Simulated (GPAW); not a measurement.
Computed results, one entry a study.

How the form of the self-energy moves the gap of GaAs (P6_3mc). Symmetry: P6_3mc, No. 186, hexagonal system. Conventional cell: a = 3.994 Å, b = 3.994 Å, c = 6.586 Å, α = 90.00°, β = 90.00°, γ = 120.00°. Ga has 4 As at 2.45 to 2.46 Å nearest. Nearest to As lie 4 Ga at 2.45 to 2.46 Å. Farther neighbours are not listed. The calculation used DFT, LDA, plane waves, PAW (and 1 further level or step) in GPAW 26.7.0, with cutoff 450 eV, GPAW PAW setups 1.2.1 data release, 3×3×2 k-mesh, nbands 216 in one of its runs. The G0W0, Godby-Needs plasmon pole is 1.504 eV, the G0W0 with rALDA vertex is 1.457 eV and the known limits are not at the basis limit; no spin-orbit coupling; coarse k mesh. It took 3 runs, 6.4 min in all on 4 MPI ranks of Arm Neoverse N1, shared host (the runs of this entry). G0W0 with rALDA vertex: −0.047 eV against G0W0, Godby-Needs plasmon pole, at other bands or cutoff, so not like for like. With the rALDA kernel as a vertex the gap is 1.46 eV (in the polarisability), 1.54 eV (in the self-energy) and 1.50 eV (in both), against 1.50 eV without. The cell and positions are those that the Materials Project relaxed with its own functionals (PBE, PBE+U or r2SCAN), kept fixed. This is not the form that GaAs usually takes at ambient conditions. Limits: no spin-orbit coupling. Bands and cutoff are finite, so the gap is not at the basis limit. The miss can reach some tenths of an eV and take either sign; the mesh is an error of its own. The 3×3×2 mesh is coarse for this cell, which bears on the long-range parts of exchange and screening.

```xyz
4
Lattice="3.9936 0.0000 0.0000 -1.9968 3.4586 0.0000 0.0000 0.0000 6.5861" Properties=species:S:1:pos:R:3 pbc="T T T"
Ga    0.0000    2.3057    6.5861
Ga    1.9968    1.1529    3.2931
As    0.0000    2.3057    2.4633
As    1.9968    1.1529    5.7564
```

[Paths, hosts, dates, memory and timing lines, banners, echoed tables and standing remarks are left out of the program output.]

[Logs are printed without paths, hosts, clocks, repeated set-up lines and the standing remarks that a program may print on its own settings, such as how far it seeks lower states.]

[Runs of the session that timed out or met a known fault of the program may be left out.]

[Hosts, paths, dates, database ids (printed as entryN), source tags and the programs' standing remarks are cut or masked in the printed files.]
